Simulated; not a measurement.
# GdCd2: which magnetic order is lowest

Does GdCd2 prefer parallel or opposed moments?

Calculated with an electronic-structure code; LDA with U = 4.8 eV on Gd f; plane-wave spin-polarised DFT, collinear, default PAW files, self-consistent single point.

In doubt: couplings from runs with rigid moments are approximate, which bears on exchange couplings and what follows from them.

## Step 1: Set-up

The structure is hexagonal, space group P6/mmm (No. 191). The conventional cell has a = 4.965 Å, b = 4.965 Å, c = 3.481 Å, α = 90.00°, β = 90.00°, γ = 120.00°. Nearest to Gd lie 12 Cd at 3.35 Å and 2 Gd at 3.48 Å. Cd has 3 Cd at 2.87 Å and 6 Gd at 3.35 Å nearest. Farther neighbours are not listed.

## Step 2: Order 1, typed as ferro +

The density is converged from the given moments; the state reached depends on that start.

All moments start parallel, the simplest order.

File input.yaml:

```yaml
crystal:
  lattice:
    - [4.9646396048, 0.0, 0.0]
    - [-2.4823198024, 4.2995040184, 0.0]
    - [0.0, 0.0, 3.4808024]
  atoms:
    - { symbol: Gd, position: [0.0, 0.0, 0.0], spin: 7.0 }
    - { symbol: Cd, position: [0.66666667, 0.33333333, 0.5] }
    - { symbol: Cd, position: [0.33333333, 0.66666667, 0.5] }
magnetization:
  spin_polarized: true
kpoints:
  mp_grid: { grid: [10, 10, 12] }
hamiltonian:
  xc: lda
  hubbard: { sites: [{ species: Gd, l: f, u_eff: 4.8 }] }
scf:
  occupations: { method: fermi_dirac, width: 0.1 }
  lower_state_search: "off"
checkpoint:
  write: ground.run
  compress: false
  write_wavefunctions: false
  write_every: 100000
```

On the command line:

```
> dft run input.yaml --threads 2 --pin off --max-ram 5120MiB --backend cpu --events-out ev --progress --plain --runs-dir out
```

Numbers of over 12 decimals in the logs are rounded to 6 here.

Output:

```text
Gd: projections on atomic orbitals take those of the free atom [Kr 4d10] 4f7 5s2 5p6 5d1 6s2, of charge +0.00 (hamiltonian.pseudopotentials.projection_atoms); the dataset's partial waves leave at most 2.5e-4 of an orbital's norm unspanned inside its sphere
Cd: projections on atomic orbitals take those of the free atom [Ar 3d10] 4s2 4p6 4d10 5s2, of charge +0.00 (hamiltonian.pseudopotentials.projection_atoms); the dataset's partial waves leave at most 1.3e-5 of an orbital's norm unspanned inside its sphere
Engine: dft, aarch64-unknown-linux-gnu
Pseudopotentials: kind: paw
Pseudopotential: Gd, paw, valence charge 18, recommended cutoff 420 eV (normal), Gd.paw
Pseudopotential: Cd, paw, valence charge 20, recommended cutoff 420 eV (normal), Cd.paw
Functional definition: SPW92
  exchange = slater_x
  correlation = pw_c
Crystal: 3 atoms, lattice volume = 74.299 Å³
Basis set: ecut = 420 eV, 1469 PW (Γ)
Bands: 39, of which v1, the nominal top of the filled ones, is band 29 counted from 1 (28 counted from 0)
Symmetry: 24 space group operations
Space group: P6/mmm (ITA 191), of the structure as read, at distance tolerance 4.2e-5 Å
Magnetic group: BNS 191.233 (UNI 1463), of the structure as read, at distance tolerance 4.2e-5 Å
k-points: 98 of 1200
Non-local potential: Gd, projectors of the file, l = 0: 3, l = 1: 2, l = 2: 2, l = 3: 3
Non-local potential: Cd, projectors of the file, l = 0: 3, l = 1: 2, l = 2: 2, l = 3: 1
PAW form: soft (Blöchl's): semilocal exchange-correlation on the pseudo side does not see the compensation charge
PAW frozen core: Gd, regenerated for the run's functional, and the local potential with it (the file was generated under x = pbe(κ = 0.804, μ = 0.219515), c = pbe(β = 0.066725))
PAW frozen core: Cd, regenerated for the run's functional, and the local potential with it (the file was generated under x = pbe(κ = 0.804, μ = 0.219515), c = pbe(β = 0.066725))
PAW one-centre angular grid: Gd, 590 points (default); XC on 64 Gauss nodes
PAW one-centre angular grid: Cd, 590 points (default); XC on 64 Gauss nodes
Initial density: superposition of atomic densities (chi_scale 0.1, normalization cell)
Starting moments: Σ|m| = 7 μB on 1 of 3 sites
Initial wavefunctions: pseudopotential atomic-orbital guess
Functional: x = slater, c = lda
SCF iter   1: F=—  HF=-25361.699552 eV  |F-HF|=—  |Δ(HF+E_count)|=         —  Δρ=2.00e-1 (↑1.63e-1 ↓2.00e-1)  dr2=2.50e0  dr2_m=2.22e1  M=7.977 μB ∫|m|=7.983 μB  β_m=1.00  ethr=3.10e-3  ⟨swp⟩=5.8  Hψ=25145  notcnv=0
preconditioner: auto → Kerker (q_TF=auto, 2.618 Å⁻¹)  [metal: Δε(μ)=0.007 eV  Ē_g=11.350 eV  σ=0.100 eV  W_gap=0.02  n_scr=26 (ndim 8)  ℏωp=27.2 eV  f_vac=0.000  D(μ)=2.10/eV (n_scr^D=8)]
spin=Collinear: Kerker preconditioning applied to the charge; magnetization (m = ρ↑ − ρ↓) channel mixes plain (no charge-response kernel on spin).
SCF iter   2: F=—  HF=-25357.700926 eV  |F-HF|=—  |Δ(HF+E_count)|=    4.00e0  Δρ=2.69e-2 (↑1.37e-2 ↓2.69e-2)  dr2=1.05e0  dr2_m=1.00e-1  M=7.763 μB ∫|m|=7.774 μB  β_m=0.30  ethr=3.10e-3  ⟨swp⟩=2.0  Hψ=15203  notcnv=0  defer=91
SCF iter   3: F=—  HF=-25360.865371 eV  |F-HF|=—  |Δ(HF+E_count)|=    3.16e0  Δρ=1.30e-2 (↑1.17e-2 ↓1.30e-2)  dr2=9.52e-2  dr2_m=7.70e-2  M=7.701 μB ∫|m|=7.710 μB  β_m=0.30  ethr=1.81e-3  ⟨swp⟩=2.0  Hψ=13916  notcnv=0  defer=92
SCF iter   4: F=—  HF=-25362.252412 eV  |F-HF|=—  |Δ(HF+E_count)|=    1.39e0  Δρ=8.02e-3 (↑7.88e-3 ↓8.02e-3)  dr2=1.66e-2  dr2_m=4.03e-2  M=7.658 μB ∫|m|=7.666 μB  β_m=0.30  ethr=1.64e-4  ⟨swp⟩=2.5  Hψ=16160  notcnv=0  defer=51
SCF iter   5: F=—  HF=-25362.896919 eV  |F-HF|=—  |Δ(HF+E_count)|=   6.45e-1  Δρ=6.60e-3 (↑6.60e-3 ↓4.60e-3)  dr2=5.71e-3  dr2_m=2.05e-2  M=7.638 μB ∫|m|=7.646 μB  β_m=0.30  ethr=2.86e-5  ⟨swp⟩=2.0  Hψ=12356  notcnv=0  defer=51
SCF iter   6: F=—  HF=-25363.218871 eV  |F-HF|=—  |Δ(HF+E_count)|=   3.22e-1  Δρ=4.79e-3 (↑4.79e-3 ↓2.98e-3)  dr2=2.24e-3  dr2_m=9.86e-3  M=7.623 μB ∫|m|=7.631 μB  β_m=0.30  ethr=9.85e-6  ⟨swp⟩=2.0  Hψ=12983  notcnv=0  defer=51
SCF iter   7: F=—  HF=-25363.379439 eV  |F-HF|=—  |Δ(HF+E_count)|=   1.61e-1  Δρ=2.63e-3 (↑2.27e-3 ↓2.63e-3)  dr2=1.70e-4  dr2_m=4.04e-3  M=7.612 μB ∫|m|=7.620 μB  β_m=0.30  ethr=3.87e-6  ⟨swp⟩=2.0  Hψ=12871  notcnv=0  defer=51
SCF iter   8: F=—  HF=-25363.459060 eV  |F-HF|=—  |Δ(HF+E_count)|=   7.96e-2  Δρ=1.78e-3 (↑1.78e-3 ↓1.70e-3)  dr2=3.31e-5  dr2_m=2.06e-3  M=7.601 μB ∫|m|=7.609 μB  β_m=0.30  ethr=2.93e-7  ⟨swp⟩=2.2  Hψ=11900  notcnv=0  defer=51
SCF iter   9: F=—  HF=-25363.499124 eV  |F-HF|=—  |Δ(HF+E_count)|=   4.01e-2  Δρ=1.29e-3 (↑1.07e-3 ↓1.29e-3)  dr2=5.45e-5  dr2_m=9.40e-4  M=7.593 μB ∫|m|=7.601 μB  β_m=0.30  ethr=5.70e-8  ⟨swp⟩=2.5  Hψ=13677  notcnv=0  defer=49
Mixer restart at iter 9: flushing history
spin-set hold released at iteration 9 (site moments contracting): the magnetisation degrees of freedom join the quasi-Newton model from the next iteration; the mixer history was flushed
SCF iter  10: F=—  HF=-25363.519072 eV  |F-HF|=—  |Δ(HF+E_count)|=   1.99e-2  Δρ=8.94e-4 (↑7.85e-4 ↓8.94e-4)  dr2=2.63e-5  dr2_m=4.76e-4  M=7.586 μB ∫|m|=7.594 μB  β_m=0.65  ethr=5.70e-8  ⟨swp⟩=2.0  Hψ=11833  notcnv=0  defer=49
SCF iter  11: F=—  HF=-25363.539122 eV  |F-HF|=—  |Δ(HF+E_count)|=   2.01e-2  Δρ=3.25e-4 (↑3.25e-4 ↓1.07e-4)  dr2=8.32e-5  dr2_m=2.72e-5  M=7.566 μB ∫|m|=7.574 μB  β_m=0.62  ethr=4.53e-8  ⟨swp⟩=3.1  Hψ=16691  notcnv=0  defer=49
SCF iter  12: F=—  HF=-25363.539100 eV  |F-HF|=—  |Δ(HF+E_count)|=   2.21e-5  Δρ=9.05e-5 (↑9.05e-5 ↓7.41e-5)  dr2=8.92e-6  dr2_m=3.92e-6  M=7.565 μB ∫|m|=7.573 μB  β_m=0.68  ethr=4.53e-8  ⟨swp⟩=2.0  Hψ=11854  notcnv=0  defer=50
SCF iter  13: F=—  HF=-25363.539102 eV  |F-HF|=—  |Δ(HF+E_count)|=   1.93e-6  Δρ=5.68e-5 (↑5.68e-5 ↓3.18e-5)  dr2=5.59e-6  dr2_m=9.06e-7  M=7.564 μB ∫|m|=7.572 μB  β_m=0.75  ethr=1.54e-8  ⟨swp⟩=2.0  Hψ=10962  notcnv=0  defer=50
SCF iter  14: F=—  HF=-25363.539102 eV  |F-HF|=—  |Δ(HF+E_count)|=   3.84e-8  Δρ=1.98e-5 (↑1.98e-5 ↓1.23e-5)  dr2=8.95e-7  dr2_m=1.07e-7  M=7.563 μB ∫|m|=7.571 μB  β_m=0.88  ethr=9.63e-9  ⟨swp⟩=2.1  Hψ=11039  notcnv=0  defer=50
iter 15 met the thresholds in force, and the SCF goes on: an eigenvalue changes by 0.62 meV, over its tolerance of 0.50 meV (output.eigenvalues, Limitations)
SCF iter  15: F=-25363.539102 eV  HF=-25363.539102 eV  |F-HF|=1.66e-8  |Δ(HF+E_count)|=   7.16e-8  Δρ=3.07e-6 (↑3.07e-6 ↓2.45e-6)  dr2=2.66e-8  dr2_m=2.60e-9  M=7.562 μB ∫|m|=7.571 μB  β_m=0.94  ethr=1.72e-10  ⟨swp⟩=1.3  Hψ=20645  notcnv=0
SCF iter  16: F=-25363.539102 eV  HF=-25363.539102 eV  |F-HF|=4.62e-10  |Δ(HF+E_count)|=   3.61e-9  Δρ=5.47e-7 (↑5.47e-7 ↓5.00e-7)  dr2=1.11e-9  dr2_m=6.63e-12  M=7.562 μB ∫|m|=7.571 μB  ethr=4.59e-11  ⟨swp⟩=1.2  Hψ=18742  notcnv=0
SCF 1 converged in 16 iterations: F = -25363.539102 eV  dr2 = 1.11e-9
  greatest PAW one-centre occupation: 1.000 electrons in one spin orbital (limit 2), on the Cd atom at site 2 (counted from 0), in its partial waves of l = 0
SCF converged after 16 iterations
an eigenvalue changed by more than its tolerance at an iteration that met the thresholds in force, so the SCF went on 1 time: the last check found none over its tolerance
Magnetization: 7.5624 μB (32.7812 up, 25.2188 down)
Absolute magnetization: 7.5724 μB (∫|ρ↑−ρ↓|, with the PAW one-centre terms)
Spin contamination: 0.0221 ħ² per cell (⟨S²⟩ above its minimum at these occupations)
Per-site moments (μB) at R_I (Å): [(7.277633, 1.383252), (0.00902315, 1.182364), (0.00902315, 1.182364)]
Free energy (F): -25363.539102 eV
Harris-Foulkes:  -25363.539102 eV  (|F-HF|=4.62e-10)
Internal energy: -25363.467195 eV  (E = F + TS)
E sigma→0 (E₀):  -25363.503148 eV
Entropy (-TS):   -0.071907 eV (-23.969 meV/atom)
Fermi energy:    13.519608 eV
--- Per-component energies (eV) ---
  E_band       = -851.616529
  E_kinetic    = 1414.392804
  E_local      = -8212.662085  (includes V_loc(G=0)·N_el)
  E_nonlocal   = 369.116056
  E_hartree    = 3737.170115
  E_xc         = -584.533495
  E_vxc        = -698.056703  (∫ρ·V_xc dr)
  E_hubbard    = 0.052873  (on-site DFT+U / exact-exchange correction)
  E_vhub       = -16.736600  (the Hubbard potential's part of the band-sum identity)
  E_paw        = -14134.262888  (= ΣΔE_a)
  E_vpaw       = -1182.010615  (= ΣTr[D̂ρ^β])
  E_aug_tail   = 0.000021  (compensation charges beyond the density's cutoff)
  E_ewald      = -7955.552767
  E_core_change = 2.812171  (= ΣΔE_core)
  E_smearing   = -0.071907  (= −TS)
  E_closure    = 0.000000  (closes the sum)
  Σ components = -25363.539102   (vs F -25363.539102, Δ=0.00e0)
Occupation matrices written to <dir>
```

Elapsed: 24 s, on 2 threads of Arm Neoverse V2, shared host; peak memory 0.7 GiB; 47 s of CPU time.

Site moment by atom:

```tsv
atom	site moment (μB)
Gd1	7.28
Cd2	0.01
Cd3	0.01
```

The run ends ferromagnetic, with moments up to 7.28 μB.

## Step 3: Order 2, typed as antiferro q=(0,1/2,0) +−

Wavevectors q are in fractions of the reciprocal vectors of the first cell as typed.

Now an order with opposed moments, at the same cutoff and smearing.

This order needs a doubled cell of 6 atoms.

input.yaml, the sections that differ from step 2:

```yaml
crystal:
  lattice:
    - [4.9646396048, 0.0, 0.0]
    - [-4.9646396048, 8.5990080368, 0.0]
    - [0.0, 0.0, 3.4808024]
  atoms:
    - { symbol: Gd, position: [0.0, 0.0, 0.0], spin: 7.0 }
    - { symbol: Gd, position: [0.0, 0.5, 0.0], spin: -7.0 }
    - { symbol: Cd, position: [0.66666667, 0.166666665, 0.5] }
    - { symbol: Cd, position: [0.66666667, 0.666666665, 0.5] }
    - { symbol: Cd, position: [0.33333333, 0.333333335, 0.5] }
    - { symbol: Cd, position: [0.33333333, 0.833333335, 0.5] }
kpoints:
  mp_grid: { grid: [10, 5, 12] }
# magnetization, hamiltonian, scf, checkpoint: as in step 2
```

Output:

```text
[...]
Crystal: 6 atoms, lattice volume = 148.599 Å³
Basis set: ecut = 420 eV, 2919 PW (Γ)
Bands: 78, of which v1, the nominal top of the filled ones, is band 58 counted from 1 (57 counted from 0)
Symmetry: 8 space group operations
[...]
k-points: 126 of 600
[...]
Starting moments: Σ|m| = 14 μB on 2 of 6 sites
Starting magnetic order: antiferromagnet; a translation exchanges its spin sublattices: spin-degenerate at every k-point
[...]
SCF iter   1: F=—  HF=-50723.400504 eV  |F-HF|=—  |Δ(HF+E_count)|=         —  Δρ=1.83e-1 (↑1.83e-1 ↓1.83e-1)  dr2=5.01e0  dr2_m=4.43e1  M=0.000 μB ∫|m|=15.826 μB  β_m=1.00  ethr=3.10e-3  ⟨swp⟩=5.7  Hψ=32151  notcnv=0  defer=111
[...]
SCF iter  16: F=-50727.065195 eV  HF=-50727.065195 eV  |F-HF|=8.88e-10  |Δ(HF+E_count)|=  5.53e-10  Δρ=5.07e-7 (↑5.07e-7 ↓5.07e-7)  dr2=2.28e-9  dr2_m=2.15e-11  M=0.000 μB ∫|m|=15.042 μB  ethr=4.19e-11  ⟨swp⟩=1.0  Hψ=24996  notcnv=0
SCF 1 converged in 16 iterations: F = -50727.065195 eV  dr2 = 2.28e-9
[...]
SCF converged after 16 iterations
[...]
Magnetization: 0.0000 μB (58.0000 up, 58.0000 down)
Absolute magnetization: 15.0516 μB (∫|ρ↑−ρ↓|, with the PAW one-centre terms)
[...]
Per-site moments (μB) at R_I (Å): [(7.264676, 1.383252), (-7.264676, 1.383252), (0.0035063, 1.182364), (-0.0035063, 1.182364), (-0.0035063, 1.182364), (0.0035063, 1.182364)]
Free energy (F): -50727.065195 eV
[...]
Internal energy: -50726.919974 eV  (E = F + TS)
E sigma→0 (E₀):  -50726.992584 eV
Entropy (-TS):   -0.145221 eV (-24.204 meV/atom)
Fermi energy:    13.529715 eV
[...]
Occupation matrices written to <dir>
```

The job ended after 86 s (2 threads; peak memory 2.1 GiB).

Site moment by atom:

```tsv
atom	site moment (μB)
Gd1	7.26
Gd2	-7.26
Cd3	0.00
Cd4	0.00
Cd5	0.00
Cd6	0.00
```

The run ends antiferromagnetic, with moments up to 7.26 μB, 2.17 meV an atom above the first run in free energy.

## Step 4: Run 3 (antiferro q=(0,1/2,1/2) +−)

The density is converged from the given moments; the state reached depends on that start.

The cell is doubled to 6 atoms to hold this order.

This run holds the same structure in another cell (c 3.481 → 6.063 Å, α 90.0 → 35.0°, β 90.0 → 114.2°).

input.yaml, the sections that differ from step 3:

```yaml
crystal:
  lattice:
    - [4.9646396048, 0.0, 0.0]
    - [-4.9646396048, 8.5990080368, 0.0]
    - [-2.4823198024, 4.2995040184, 3.4808024]
  atoms:
    - { symbol: Gd, position: [0.0, 0.0, 0.0], spin: 7.0 }
    - { symbol: Gd, position: [0.0, 0.5, 0.0], spin: -7.0 }
    - { symbol: Cd, position: [0.66666667, 0.916666665, 0.5] }
    - { symbol: Cd, position: [0.66666667, 0.416666665, 0.5] }
    - { symbol: Cd, position: [0.33333333, 0.083333335, 0.5] }
    - { symbol: Cd, position: [0.33333333, 0.583333335, 0.5] }
kpoints:
  mp_grid: { grid: [11, 11, 11] }
# magnetization, hamiltonian, scf, checkpoint: as in step 3
```

Output:

```text
[...]
Crystal: 6 atoms, lattice volume = 148.599 Å³
Basis set: ecut = 420 eV, 2917 PW (Γ)
Bands: 78, of which v1, the nominal top of the filled ones, is band 58 counted from 1 (57 counted from 0)
[... 1 set-up line as in the run before ...]
[...]
k-points: 216 of 1331
[...]
Starting moments: Σ|m| = 14 μB on 2 of 6 sites
[...]
Per-site moments (μB) at R_I (Å): [(7.187466, 1.383252), (-7.187466, 1.383252), (4.838978608099628e-16, 1.182364), (-6.969975868552555e-16, 1.182364), (6.574771901487964e-16, 1.182364), (-8.15567170239277e-16, 1.182364)]
Free energy (F): -50727.027275 eV
[...]
Internal energy: -50726.874544 eV  (E = F + TS)
E sigma→0 (E₀):  -50726.950910 eV
Entropy (-TS):   -0.152731 eV (-25.455 meV/atom)
Fermi energy:    13.534965 eV
[...]
Occupation matrices written to <dir>
[key lines of the parts left out:]
SCF converged after 15 iterations
Magnetization: 0.0000 μB (58.0000 up, 58.0000 down)
```

Run time: 1.7 min. Hardware: 2 threads; peak memory 3.2 GiB.

Site moment by atom:

```tsv
atom	site moment (μB)
Gd1	7.19
Gd2	-7.19
Cd3	0.00
Cd4	0.00
Cd5	0.00
Cd6	0.00
```

The run ends antiferromagnetic, with moments up to 7.19 μB, 8.49 meV an atom above the first run in free energy.

## Step 5: Order 4, typed as antiferro q=(0,0,1/2) +−

This order needs a doubled cell of 6 atoms.

This run holds the same structure in another cell (b 9.929 → 4.965 Å, c 6.063 → 6.962 Å, α 35.0 → 90.0°, β 114.2 → 90.0°).

input.yaml, the sections that differ from step 4:

```yaml
crystal:
  lattice:
    - [4.9646396048, 0.0, 0.0]
    - [-2.4823198024, 4.2995040184, 0.0]
    - [0.0, 0.0, 6.9616048]
  atoms:
    - { symbol: Gd, position: [0.0, 0.0, 0.0], spin: 7.0 }
    - { symbol: Gd, position: [0.0, 0.0, 0.5], spin: -7.0 }
    - { symbol: Cd, position: [0.66666667, 0.33333333, 0.25] }
    - { symbol: Cd, position: [0.66666667, 0.33333333, 0.75] }
    - { symbol: Cd, position: [0.33333333, 0.66666667, 0.25] }
    - { symbol: Cd, position: [0.33333333, 0.66666667, 0.75] }
kpoints:
  mp_grid: { grid: [10, 10, 6] }
# magnetization, hamiltonian, scf, checkpoint: as in step 4
```

Output:

```text
[...]
Crystal: 6 atoms, lattice volume = 148.599 Å³
Basis set: ecut = 420 eV, 2909 PW (Γ)
Bands: 78, of which v1, the nominal top of the filled ones, is band 58 counted from 1 (57 counted from 0)
[... 1 set-up line as in the run before ...]
[...]
k-points: 56 of 600
[...]
Starting moments: Σ|m| = 14 μB on 2 of 6 sites
[...]
Per-site moments (μB) at R_I (Å): [(7.168957, 1.383252), (-7.168957, 1.383252), (-4.2719187897523996e-16, 1.182364), (3.8399711041708704e-16, 1.182364), (-4.326394906846702e-17, 1.182364), (1.653838770371678e-17, 1.182364)]
Free energy (F): -50727.015413 eV
[...]
Internal energy: -50726.864988 eV  (E = F + TS)
E sigma→0 (E₀):  -50726.940201 eV
Entropy (-TS):   -0.150425 eV (-25.071 meV/atom)
Fermi energy:    13.543285 eV
[...]
Occupation matrices written to <dir>
[key lines of the parts left out:]
SCF converged after 14 iterations
Magnetization: 0.0000 μB (58.0000 up, 58.0000 down)
```

It took 34 s on 2 threads; peak memory 1.2 GiB; 64 s of CPU time.

The run ends antiferromagnetic, with moments up to 7.17 μB, 10.5 meV an atom above the first run in free energy.

## Step 6: Energies of the orders

Lowest of the starts tried; no proof of the ground state. Ranking, by row:

```tsv
typed order	final state	order kept	energy over the lowest (meV an atom)	energy (meV a magnetic atom)	largest moment (μB)	net moment (μB a cell)	atoms
ferro +	ferromagnetic	yes	0	0	7.278	7.562	3
antiferro q=(0,1/2,0) +-	antiferromagnetic	yes	2.168	6.505	7.265	0	6
antiferro q=(0,1/2,1/2) +-	antiferromagnetic	yes	8.488	25.46	7.187	0	6
antiferro q=(0,0,1/2) +-	antiferromagnetic	yes	10.46	31.39	7.169	0	6
```

## Step 7: Against a Heisenberg model

Couplings from a run on the lowest state (rigid moments), the nearest shells, then any above a tenth of the largest J:

```tsv
pair	distance (Å)	mean J (meV)	range within the shell (meV)
Gd–Gd	3.48	9.32	0
Gd–Gd	4.96	0.353	0
Gd–Gd	6.06	0.325	0
Gd–Gd	6.96	-0.909	0
Gd–Gd	8.55	-0.00224	0
Gd–Gd	8.60	-0.323	0
Gd–Gd	9.28	0.0435	0
Gd–Gd	9.93	-0.142	0
```

With E = −Σ J e·e over ordered pairs, summed pair by pair out to 11.06 Å, the orders cost (meV a magnetic atom):

```tsv
typed order	self-consistent	from the couplings
ferro +	0.0	0.0
antiferro q=(0,1/2,0) +-	6.5	6.8
antiferro q=(0,1/2,1/2) +-	25.5	38.0
antiferro q=(0,0,1/2) +-	31.4	43.1
```

## Step 8: Results

```
lowest state found                : ferromagnetic (typed ferro +)
largest site moment in that state : 7.28 μB
net moment a cell in that state   : 7.56 μB
next state                        : antiferromagnetic, 6.50 meV a magnetic atom higher
```

In words: Of the runs that finished, the ferromagnetic state from the start «ferro +» lies lowest, with moments up to 7.28 μB, 6.5 meV a magnetic atom below the next, an antiferromagnetic state. The moments on Gd change by no more than 2 % between the orders, so they keep their size. The couplings rank the orders as the self-consistent runs do; the largest miss is 12.6 meV, on an order at 25.5 meV.

What this leaves open: The k meshes of the cells are not all equivalent, which blurs small differences. Only free energies at a smearing of 0.1 eV are compared; with states at the Fermi level the differences shift at zero width. Only 4 distinct end states were reached, which is no proof of the ground state: further patterns and wavevectors are not in the ranking. The cell is a computed entry of a database, at its computed volume; whether it is the phase that this substance takes at low temperature was not checked, so the results belong to this structure alone. The program's own search for lower states was off in the run that this rests on. The 4f shell is half filled, so it carries no orbital moment to first order.

[Logs and program files are shortened in this print: banners, set-up blocks, solver, clock and traceback lines can be left out without a mark of their own.]

[Logs are printed without paths, hosts, clocks, repeated set-up lines and the standing remarks that a program may print on its own settings, such as how far it seeks lower states.]

[Hosts, paths, dates, database ids (printed as entryN), source tags and the programs' standing remarks are cut or masked in the printed files.]

[Where a cell is said to come from a database of computed structures, the database is the Materials Project.]
